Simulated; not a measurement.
**Ge3N4 (P6_3/m): the host for defect calculations**

Aim: the runs on the perfect crystal Ge3N4 (P6_3/m) that a defect calculation needs first.

Calculated with an electronic-structure code; plane-wave PAW DFT, PBEsol; single point of the host's primitive cell on a dense mesh; PAW set soft_1, in the first sound run; inputs show where later runs differ.

## Step 1: Starting point

It takes space group P6_3/m (No. 176, hexagonal). Conventional cell: a = 8.057 Å, b = 8.057 Å, c = 3.085 Å, α = 90.00°, β = 90.00°, γ = 120.00°. Ge has 4 N at 1.84 to 1.85 Å nearest. Nearest to N lie 3 Ge at 1.84 Å. N has 3 Ge at 1.84 to 1.85 Å nearest. Farther neighbours and most contacts between anions are not listed.

Coordinates:

```xyz
14
Lattice="8.0573 0.0000 0.0000 -4.0286 6.9778 0.0000 0.0000 0.0000 3.0847" Properties=species:S:1:pos:R:3 pbc="T T T"
Ge    5.7366    1.6549    2.3135
Ge    1.4352    5.7955    0.7712
Ge    0.2728    2.8372    0.7712
Ge    3.7558    4.1406    2.3135
Ge    2.5935    1.1823    2.3135
Ge   -1.7080    5.3229    0.7712
N     4.0286    2.3259    2.3135
N     0.0000    4.6519    0.7712
N     1.4706    6.7978    2.3135
N     2.9055    4.6725    0.7712
N     6.6223    2.1253    0.7712
N    -2.5937    4.8525    2.3135
N     2.5580    0.1800    0.7712
N     1.1231    2.3053    2.3135
```

## Step 2: Primitive cell on a dense mesh

A dense mesh gives the host's converged energy, against which the supercell's sampling is tested.

The input, dense/input.yaml:

```yaml
crystal:
  lattice:
    - [8.0572511372, -2.89e-08, 0.0]
    - [-4.0286255436, 6.9777841839, 0.0]
    - [0.0, 0.0, 3.0846514271]
  atoms:
    - { symbol: Ge, position: [0.8305624561, 0.2371621574, 0.75] }
    - { symbol: Ge, position: [0.5934002986, 0.8305624561, 0.25] }
    - { symbol: Ge, position: [0.2371621574, 0.4065997014, 0.25] }
    - { symbol: Ge, position: [0.7628378426, 0.5934002986, 0.75] }
    - { symbol: Ge, position: [0.4065997014, 0.1694375439, 0.75] }
    - { symbol: Ge, position: [0.1694375439, 0.7628378426, 0.25] }
    - { symbol: "N", position: [0.6666666667, 0.3333333333, 0.75] }
    - { symbol: "N", position: [0.3333333333, 0.6666666667, 0.25] }
    - { symbol: "N", position: [0.6696193425, 0.9742019481, 0.75] }
    - { symbol: "N", position: [0.6954173944, 0.6696193425, 0.25] }
    - { symbol: "N", position: [0.9742019481, 0.3045826056, 0.25] }
    - { symbol: "N", position: [0.0257980519, 0.6954173944, 0.75] }
    - { symbol: "N", position: [0.3303806575, 0.0257980519, 0.25] }
    - { symbol: "N", position: [0.3045826056, 0.3303806575, 0.75] }
basis:
  ecutwfc: 420
  xc_grid: 2
hamiltonian:
  xc: pbesol
  pseudopotentials: { kind: paw, paw: { folder: soft_1 }, xc_functional: pbe }
kpoints:
  mp_grid: { grid: [4, 4, 9] }
scf:
  occupations: { method: fermi_dirac, width: 0.01 }
  max_iter: 80
```

Run with:

```sh
$ dft run input.yaml --threads 8 --pin off --max-ram 15073MiB --backend cpu --events-out ev --progress --plain --runs-dir out
```

Numbers of over 12 decimals in the logs are rounded to 6 here.

What it wrote:

```text
Engine: dft, x86_64-unknown-linux-gnu
Pseudopotentials: kind: paw
Pseudopotential: Ge, paw, valence charge 14, recommended cutoff 420 eV (normal), soft_1/Ge.paw
Pseudopotential: N, paw, valence charge 5, recommended cutoff 420 eV (normal), soft_1/N.paw
Functional definition: PBEsol
  exchange = pbesol_x
  correlation = pbesol_c
Crystal: 14 atoms, lattice volume = 173.425 Å³
Basis set: ecut = 420 eV, 3377 PW (Γ), exchange–correlation on 108×108×48 points (8 copies of the dense FFT grid, shifted against one another)
Bands: 76, of which v1, the nominal top of the filled ones, is band 62 counted from 1 (61 counted from 0)
Symmetry: 12 space group operations
Space group: P63/m (ITA 176), of the structure as read, at distance tolerance 5.6e-5 Å
k-points: 20 of 144
Non-local potential: Ge, projectors of the file, l = 0: 2, l = 1: 2, l = 2: 3, l = 3: 1
Non-local potential: N, projectors of the file, l = 0: 2, l = 1: 2, l = 2: 1
PAW form: soft (Blöchl's): semilocal exchange-correlation on the pseudo side does not see the compensation charge
PAW frozen core: Ge, regenerated for the run's functional, and the local potential with it (the file was generated under x = pbe(κ = 0.804, μ = 0.219515), c = pbe(β = 0.066725))
PAW frozen core: N, regenerated for the run's functional, and the local potential with it (the file was generated under x = pbe(κ = 0.804, μ = 0.219515), c = pbe(β = 0.066725))
PAW one-centre angular grid: Ge, 590 points (default); XC on 64 Gauss nodes
PAW one-centre angular grid: N, 110 points (default); XC on 64 Gauss nodes
Initial density: superposition of atomic densities (chi_scale 0.1, normalization cell, long waves kept (reshape's long-wave potential 0.01 eV rms))
Initial wavefunctions: pseudopotential atomic-orbital guess
Functional: x = pbesol(κ = 0.804, μ = 0.123457), c = pbesol(β = 0.046)
SCF iter   1: F=—  HF=-28557.252033 eV  |F-HF|=—  |Δ(HF+E_count)|=         —  Δρ=1.16e-1  dr2=2.20e1  ethr=3.10e-3  ⟨swp⟩=6.0  Hψ=5765  notcnv=0  defer=17
preconditioner: auto → Resta (q_TF=auto, 2.580 Å⁻¹)  ε∞=3.1  [insulator: Δε(μ)=3.043 eV  Ē_g=21.597 eV  σ=0.010 eV  W_gap=1.00  n_scr=56 (ndim 8)  ℏωp=31.4 eV  f_vac=0.052  D(μ)=0.00/eV (n_scr^D=0)  ε∞_Penn≈3.1]
SCF iter   2: F=—  HF=-28551.245245 eV  |F-HF|=—  |Δ(HF+E_count)|=    6.01e0  Δρ=4.28e-2  dr2=1.55e0  ethr=3.10e-3  ⟨swp⟩=3.0  Hψ=2640  notcnv=0  defer=160
SCF iter   3: F=—  HF=-28551.010416 eV  |F-HF|=—  |Δ(HF+E_count)|=   2.35e-1  Δρ=1.95e-2  dr2=3.90e-1  ethr=1.25e-3  ⟨swp⟩=2.0  Hψ=1575  notcnv=0  defer=80
automatic band count: iteration 3 solves 72 bands in place of 76: the levels show a gap, and the empty bands left out lie too high to hold charge; the band table lists the bands solved (type scf.n_extra_bands for more)
SCF iter   4: F=—  HF=-28550.961168 eV  |F-HF|=—  |Δ(HF+E_count)|=   4.92e-2  Δρ=2.35e-3  dr2=1.15e-2  ethr=3.14e-4  ⟨swp⟩=3.0  Hψ=2720  notcnv=0  defer=80
SCF iter   5: F=—  HF=-28550.953582 eV  |F-HF|=—  |Δ(HF+E_count)|=   7.59e-3  Δρ=1.47e-3  dr2=3.32e-3  ethr=9.27e-6  ⟨swp⟩=2.6  Hψ=2755  notcnv=0  defer=80
SCF iter   6: F=—  HF=-28550.957322 eV  |F-HF|=—  |Δ(HF+E_count)|=   3.74e-3  Δρ=2.14e-4  dr2=1.44e-4  ethr=2.68e-6  ⟨swp⟩=2.6  Hψ=2135  notcnv=0  defer=80
SCF iter   7: F=—  HF=-28550.957691 eV  |F-HF|=—  |Δ(HF+E_count)|=   3.69e-4  Δρ=1.67e-4  dr2=6.29e-5  ethr=1.16e-7  ⟨swp⟩=2.4  Hψ=2137  notcnv=0  defer=80
SCF iter   8: F=—  HF=-28550.957734 eV  |F-HF|=—  |Δ(HF+E_count)|=   4.25e-5  Δρ=9.04e-5  dr2=1.81e-5  ethr=5.07e-8  ⟨swp⟩=2.5  Hψ=2056  notcnv=0  defer=80
SCF iter   9: F=—  HF=-28550.957746 eV  |F-HF|=—  |Δ(HF+E_count)|=   1.22e-5  Δρ=2.11e-5  dr2=1.19e-6  ethr=1.46e-8  ⟨swp⟩=2.0  Hψ=1923  notcnv=0  defer=80
SCF iter  10: F=-28550.957748 eV  HF=-28550.957748 eV  |F-HF|=4.68e-8  |Δ(HF+E_count)|=   2.08e-6  Δρ=3.53e-6  dr2=3.28e-8  ethr=1.40e-10  ⟨swp⟩=3.8  Hψ=3396  notcnv=0
SCF 1 converged in 10 iterations: F = -28550.957748 eV  dr2 = 3.28e-8
  greatest PAW one-centre occupation: 0.999 electrons in one spin orbital (limit 2), on the Ge atom at site 3 (counted from 0), in its partial waves of l = 2
SCF converged after 10 iterations
Free energy (F): -28550.957748 eV
Harris-Foulkes:  -28550.957748 eV  (|F-HF|=4.68e-8)
Internal energy: -28550.957748 eV  (E = F + TS)
E sigma→0 (E₀):  -28550.957748 eV
Fermi energy:    9.756946 eV
--- Per-component energies (eV) ---
  E_band       = -826.495129
  E_kinetic    = 1591.870807
  E_local      = -15352.082985  (includes V_loc(G=0)·N_el)
  E_nonlocal   = 1634.052683
  E_hartree    = 7131.778168
  E_xc         = -890.147151
  E_vxc        = -982.558104  (∫ρ·V_xc dr)
  E_paw        = -12861.528296  (= ΣΔE_a)
  E_vpaw       = -1981.337622  (= ΣTr[D̂ρ^β])
  E_aug_tail   = 0.007244  (compensation charges beyond the density's cutoff)
  E_ewald      = -9810.640634
  E_core_change = 5.732417  (= ΣΔE_core)
  E_smearing   = -0.000000  (= −TS)
  E_closure    = -0.000000  (closes the sum)
  Σ components = -28550.957748   (vs F -28550.957748, Δ=0.00e0)
```

The job ended after 5.7 s (8 threads of Intel Xeon at 2.80GHz (Skylake/Cascade Lake), shared host; peak memory 1 GiB; 17 s of CPU time).

## Step 3: Self-consistent run

This step: plane-wave PAW DFT, PBEsol; single point of the defect-free supercell, a test of its k-points; PAW set soft_1.

System of this step: Ge3N4 (P6_3/m). The structure is hexagonal, space group P6_3/m (No. 176). Conventional cell: a = 8.057 Å, b = 8.057 Å, c = 3.085 Å, α = 90.00°, β = 90.00°, γ = 120.00°. Nearest to Ge lie 4 N at 1.84 to 1.85 Å. Nearest to N lie 3 Ge at 1.84 Å. Nearest to N lie 3 Ge at 1.84 to 1.85 Å. Farther neighbours and most contacts between anions are not listed.

The input, pristine.sampling/input.yaml:

```yaml
crystal:
  lattice:
    - [8.0572511372, -2.89e-08, 0.0]
    - [-4.0286255436, 6.9777841839, 0.0]
    - [0.0, 0.0, 6.1693028542]
  atoms:
    - { symbol: Ge, position: [0.8305624561, 0.2371621574, 0.375] }
    - { symbol: Ge, position: [0.5934002986, 0.8305624561, 0.125] }
    - { symbol: Ge, position: [0.2371621574, 0.4065997014, 0.125] }
    - { symbol: Ge, position: [0.7628378426, 0.5934002986, 0.375] }
    - { symbol: Ge, position: [0.4065997014, 0.1694375439, 0.375] }
    - { symbol: Ge, position: [0.1694375439, 0.7628378426, 0.125] }
    - { symbol: "N", position: [0.6666666667, 0.3333333333, 0.375] }
    - { symbol: "N", position: [0.3333333333, 0.6666666667, 0.125] }
    - { symbol: "N", position: [0.6696193425, 0.9742019481, 0.375] }
    - { symbol: "N", position: [0.6954173944, 0.6696193425, 0.125] }
    - { symbol: "N", position: [0.9742019481, 0.3045826056, 0.125] }
    - { symbol: "N", position: [0.0257980519, 0.6954173944, 0.375] }
    - { symbol: "N", position: [0.3303806575, 0.0257980519, 0.125] }
    - { symbol: "N", position: [0.3045826056, 0.3303806575, 0.375] }
    - { symbol: Ge, position: [0.8305624561, 0.2371621574, 0.875] }
    - { symbol: Ge, position: [0.5934002986, 0.8305624561, 0.625] }
    - { symbol: Ge, position: [0.2371621574, 0.4065997014, 0.625] }
    - { symbol: Ge, position: [0.7628378426, 0.5934002986, 0.875] }
    - { symbol: Ge, position: [0.4065997014, 0.1694375439, 0.875] }
    - { symbol: Ge, position: [0.1694375439, 0.7628378426, 0.625] }
    - { symbol: "N", position: [0.6666666667, 0.3333333333, 0.875] }
    - { symbol: "N", position: [0.3333333333, 0.6666666667, 0.625] }
    - { symbol: "N", position: [0.6696193425, 0.9742019481, 0.875] }
    - { symbol: "N", position: [0.6954173944, 0.6696193425, 0.625] }
    - { symbol: "N", position: [0.9742019481, 0.3045826056, 0.625] }
    - { symbol: "N", position: [0.0257980519, 0.6954173944, 0.875] }
    - { symbol: "N", position: [0.3303806575, 0.0257980519, 0.625] }
    - { symbol: "N", position: [0.3045826056, 0.3303806575, 0.875] }
basis:
  ecutwfc: 420
  xc_grid: 2
hamiltonian:
  xc: pbesol
  pseudopotentials: { kind: paw, paw: { folder: soft_1 }, xc_functional: pbe }
kpoints:
  mp_grid: { grid: [1, 1, 1], shift: [0.25, 0.25, 0.25] }
scf:
  occupations: { method: fermi_dirac, width: 0.01 }
  max_iter: 80
```

What it wrote:

```text
[...]
Crystal: 28 atoms, lattice volume = 346.849 Å³
Basis set: ecut = 420 eV, 6807 PW (Γ), exchange–correlation on 108×108×90 points (8 copies of the dense FFT grid, shifted against one another)
Bands: 152, of which v1, the nominal top of the filled ones, is band 124 counted from 1 (123 counted from 0)
Symmetry: 4 space group operations
k-points: 1
[...]
SCF iter   1: F=—  HF=-57114.756639 eV  |F-HF|=—  |Δ(HF+E_count)|=         —  Δρ=1.16e-1  dr2=4.35e1  ethr=3.10e-3  ⟨swp⟩=6.0  Hψ=591  notcnv=0
[...]
SCF iter  10: F=-57102.336765 eV  HF=-57102.336765 eV  |F-HF|=2.04e-7  |Δ(HF+E_count)|=   3.79e-6  Δρ=9.12e-6  dr2=3.35e-7  ethr=1.40e-10  ⟨swp⟩=4.0  Hψ=336  notcnv=0
SCF 1 converged in 10 iterations: F = -57102.336765 eV  dr2 = 3.35e-7
[...]
SCF converged after 10 iterations
Free energy (F): -57102.336765 eV
[...]
Internal energy: -57102.336765 eV  (E = F + TS)
E sigma→0 (E₀):  -57102.336765 eV
Fermi energy:    10.432446 eV
[...]
```

It took 0.97 s on 8 threads; peak memory 0.65 GiB; 4.4 s of CPU time.

This step gave:

```yaml
energy_over_dense_mesh: -0.01505 eV/atom
```

## Step 4: Defect free supercell relaxed from its symmetric sites

This cell, the one that will hold the defects, is built from the relaxed host. Its coarser k-points can move the atoms a little, so it is relaxed from the symmetric sites, as the reference for the test of stability.

This step: plane-wave PAW DFT, PBEsol; relaxation of the defect-free supercell from its symmetric sites; PAW set soft_1.

pristine.symmetric/input.yaml, as its differences from pristine.sampling/input.yaml of step 3:

```diff
@@ -45 +45,12 @@
   max_iter: 80
+output:
+  forces: true
+relax:
+  f_tol: 0.01
+  max_steps: 60
+  escape_saddle: false
+checkpoint:
+  write: "../pristine.symmetric.run"
+  compress: false
+  write_wavefunctions: false
+  write_every: 100000
```

What it wrote:

```text
[... repeated set-up lines and file paths are left out, and long positions are rounded to six places ...]
[...]
Crystal: 28 atoms, lattice volume = 346.849 Å³
Basis set: ecut = 420 eV, 6807 PW (Γ), exchange–correlation on 108×108×90 points (8 copies of the dense FFT grid, shifted against one another)
Bands: 152, of which v1, the nominal top of the filled ones, is band 124 counted from 1 (123 counted from 0)
Symmetry: 4 space group operations
k-points: 1
[...]
SCF iter   1: F=—  HF=-57114.756639 eV  |F-HF|=—  |Δ(HF+E_count)|=         —  Δρ=1.16e-1  dr2=4.35e1  ethr=3.10e-3  ⟨swp⟩=6.0  Hψ=591  notcnv=0
[...]
SCF iter  10: F=-57102.336765 eV  HF=-57102.336765 eV  |F-HF|=3.30e-7  |Δ(HF+E_count)|=   4.49e-6  Δρ=1.12e-5  dr2=5.05e-7  ethr=1.01e-9  ⟨swp⟩=4.0  Hψ=466  notcnv=0
SCF 1 converged in 10 iterations: F = -57102.336765 eV  dr2 = 5.05e-7
[...]
relax step   1: F+E_penalty+E_count = -57102.33676466 eV  Δ(F+E_penalty+E_count) = +0.000e0 eV  max|allowed force component| = 1.852e-1 eV/Å  Δτ_max = 0.0000 Å  (10 SCF iters, dr2 threshold 2.50e-6 eV, accepted)
[... the SCF cycles and remarks between the steps are left out from here to the last step ...]
relax step   2: F+E_penalty+E_count = -57102.34570504 eV  Δ(F+E_penalty+E_count) = -8.940e-3 eV  max|allowed force component| = 9.872e-2 eV/Å  Δτ_max = 0.0110 Å  (6 SCF iters, dr2 threshold 2.14e-6 eV, accepted)
relax step   3: F+E_penalty+E_count = -57102.34895950 eV  Δ(F+E_penalty+E_count) = -3.254e-3 eV  max|allowed force component| = 1.600e-2 eV/Å  Δτ_max = 0.0139 Å  (6 SCF iters, dr2 threshold 6.09e-7 eV, accepted)
SCF iter   1: F=—  HF=-57102.349147 eV  |F-HF|=—  |Δ(HF+E_count)|=         —  Δρ=3.68e-4  dr2=1.82e-4  ethr=8.38e-7  ⟨swp⟩=2.0  Hψ=252  notcnv=0  defer=23
[...]
SCF iter   5: F=-57102.349188 eV  HF=-57102.349188 eV  |F-HF|=1.22e-8  |Δ(HF+E_count)|=   1.17e-8  Δρ=2.88e-6  dr2=2.74e-8  ethr=4.03e-11  ⟨swp⟩=5.0  Hψ=471  notcnv=0
SCF 4 converged in 5 iterations: F = -57102.349188 eV  dr2 = 2.74e-8
relax step   4: F+E_penalty+E_count = -57102.34918817 eV  Δ(F+E_penalty+E_count) = -2.287e-4 eV  max|allowed force component| = 7.094e-3 eV/Å  Δτ_max = 0.0039 Å  (5 SCF iters, accepted)
SCF converged after 5 iterations
Free energy (F): -57102.349188 eV
[...]
Internal energy: -57102.349188 eV  (E = F + TS)
E sigma→0 (E₀):  -57102.349188 eV
Fermi energy:    10.433312 eV
[...]
--- Forces (eV/Å), atoms counted from 1 ---
  atom   1  Ge    -0.00176299    -0.00404540     0.00709355
  atom   2  Ge    -0.00177750     0.00137546    -0.00555935
  atom   3  Ge     0.00174883     0.00016336    -0.00648264
  atom   4  Ge    -0.00174883    -0.00016336     0.00648264
  atom   5  Ge     0.00177750    -0.00137546     0.00555935
  atom   6  Ge     0.00176299     0.00404540    -0.00709355
  atom   7  N     -0.00044053    -0.00168246    -0.00596286
  atom   8  N      0.00044053     0.00168246     0.00596286
  atom   9  N      0.00241816     0.00237337     0.00126811
  atom  10  N      0.00120862    -0.00135099    -0.00215778
  atom  11  N     -0.00331045    -0.00252597    -0.00483048
  atom  12  N      0.00331045     0.00252597     0.00483048
  atom  13  N     -0.00241816    -0.00237337    -0.00126811
  atom  14  N     -0.00120862     0.00135099     0.00215778
  atom  15  Ge    -0.00176299    -0.00404540     0.00709355
  atom  16  Ge    -0.00177750     0.00137546    -0.00555935
  atom  17  Ge     0.00174883     0.00016336    -0.00648264
  atom  18  Ge    -0.00174883    -0.00016336     0.00648264
  atom  19  Ge     0.00177750    -0.00137546     0.00555935
  atom  20  Ge     0.00176299     0.00404540    -0.00709355
  atom  21  N     -0.00044053    -0.00168246    -0.00596286
  atom  22  N      0.00044053     0.00168246     0.00596286
  atom  23  N      0.00241816     0.00237337     0.00126811
  atom  24  N      0.00120862    -0.00135099    -0.00215778
  atom  25  N     -0.00331045    -0.00252597    -0.00483048
  atom  26  N      0.00331045     0.00252597     0.00483048
  atom  27  N     -0.00241816    -0.00237337    -0.00126811
  atom  28  N     -0.00120862     0.00135099     0.00215778
  max |Σ_I F_I| component: 4.34e-19 eV/Å
--- Relaxed structure (4 steps of the walk, 4 accepted, 0 SCFs on fresh bases) ---
  F+E_penalty+E_count = -57102.34918817 eV   max|allowed force component| = 7.094e-3 eV/Å
  atoms:
    - { symbol: Ge, position: [0.832310, 0.239418, 0.374677] }
    - { symbol: Ge, position: [0.592553, 0.831599, 0.125571] }
    - { symbol: Ge, position: [0.238388, 0.406279, 0.126082] }
    - { symbol: Ge, position: [0.761612, 0.593721, 0.373918] }
    - { symbol: Ge, position: [0.407447, 0.168401, 0.374429] }
    - { symbol: Ge, position: [0.167690, 0.760582, 0.125323] }
    - { symbol: N, position: [0.667312, 0.334263, 0.370534] }
    - { symbol: N, position: [0.332688, 0.665737, 0.129466] }
    - { symbol: N, position: [0.668113, 0.975235, 0.375795] }
    - { symbol: N, position: [0.694815, 0.670680, 0.124101] }
    - { symbol: N, position: [0.975864, 0.305989, 0.125204] }
    - { symbol: N, position: [0.024136, 0.694011, 0.374796] }
    - { symbol: N, position: [0.331887, 0.024765, 0.124205] }
    - { symbol: N, position: [0.305185, 0.329320, 0.375899] }
    - { symbol: Ge, position: [0.832310, 0.239418, 0.874677] }
    - { symbol: Ge, position: [0.592553, 0.831599, 0.625571] }
    - { symbol: Ge, position: [0.238388, 0.406279, 0.626082] }
    - { symbol: Ge, position: [0.761612, 0.593721, 0.873918] }
    - { symbol: Ge, position: [0.407447, 0.168401, 0.874429] }
    - { symbol: Ge, position: [0.167690, 0.760582, 0.625323] }
    - { symbol: N, position: [0.667312, 0.334263, 0.870534] }
    - { symbol: N, position: [0.332688, 0.665737, 0.629466] }
    - { symbol: N, position: [0.668113, 0.975235, 0.875795] }
    - { symbol: N, position: [0.694815, 0.670680, 0.624101] }
    - { symbol: N, position: [0.975864, 0.305989, 0.625204] }
    - { symbol: N, position: [0.024136, 0.694011, 0.874796] }
    - { symbol: N, position: [0.331887, 0.024765, 0.624205] }
    - { symbol: N, position: [0.305185, 0.329320, 0.875899] }
```

Run time: 2.6 s. Hardware: 8 threads; peak memory 0.68 GiB.

The steps of the relaxation:

```tsv
step	energy less that of the first step (eV)	largest force component (eV/Å)
1	0.0000	0.1852
2	-0.0089	0.0987
3	-0.0122	0.0160
4	-0.0124	0.0071
```

Forces are held to the 4 operations that the run works with; a distortion that breaks them can't arise in this run.

The atoms that moved most (Å):

```tsv
atom	dx	dy	dz	length
N8	-0.001	-0.006	0.028	0.028
N7	0.001	0.006	-0.028	0.028
N22	-0.001	-0.006	0.028	0.028
N21	0.001	0.006	-0.028	0.028
N23	-0.016	0.007	0.005	0.018
N27	0.016	-0.007	-0.005	0.018
N13	0.016	-0.007	-0.005	0.018
N9	-0.016	0.007	0.005	0.018
```

The relaxed structure:

```xyz
28
Lattice="8.0573 0.0000 0.0000 -4.0286 6.9778 0.0000 0.0000 0.0000 6.1693" Properties=species:S:1:pos:R:3 pbc="T T T"
Ge    5.7416    1.6706    2.3115
Ge    1.4241    5.8027    0.7747
Ge    0.2840    2.8349    0.7778
Ge    3.7446    4.1429    2.3068
Ge    2.6045    1.1751    2.3100
Ge   -1.7130    5.3072    0.7732
N     4.0301    2.3324    2.2859
N    -0.0015    4.6454    0.7987
N     1.4543    6.8050    2.3184
N     2.8964    4.6799    0.7656
N     6.6301    2.1351    0.7724
N    -2.6014    4.8427    2.3122
N     2.5743    0.1728    0.7663
N     1.1322    2.2979    2.3190
Ge    5.7416    1.6706    5.3961
Ge    1.4241    5.8027    3.8593
Ge    0.2840    2.8349    3.8625
Ge    3.7446    4.1429    5.3915
Ge    2.6045    1.1751    5.3946
Ge   -1.7130    5.3072    3.8578
N     4.0301    2.3324    5.3706
N    -0.0015    4.6454    3.8834
N     1.4543    6.8050    5.4030
N     2.8964    4.6799    3.8503
N     6.6301    2.1351    3.8571
N    -2.6014    4.8427    5.3969
N     2.5743    0.1728    3.8509
N     1.1322    2.2979    5.4037
```

The relaxation ends 0.4 meV an atom lower, with a largest force component of 0.0071 eV/Å.

(Continued in part 2 of 2.)

[Logs are printed without paths, hosts, clocks, repeated set-up lines and the standing remarks that a program may print on its own settings, such as how far it seeks lower states.]

[Hosts, paths, dates, database ids (printed as entryN), source tags and the programs' standing remarks are cut or masked in the printed files.]

[Runs of the host that timed out are not shown.]

[For some hosts the program warned that the k-mesh of the response run may be too coarse for force constants and the static dielectric constant; such warnings are not always shown.]

[The program warned that the k-mesh of a response run behind this text may be too coarse: force constants, and the static dielectric constant and all else formed from them, are not shown converged.]
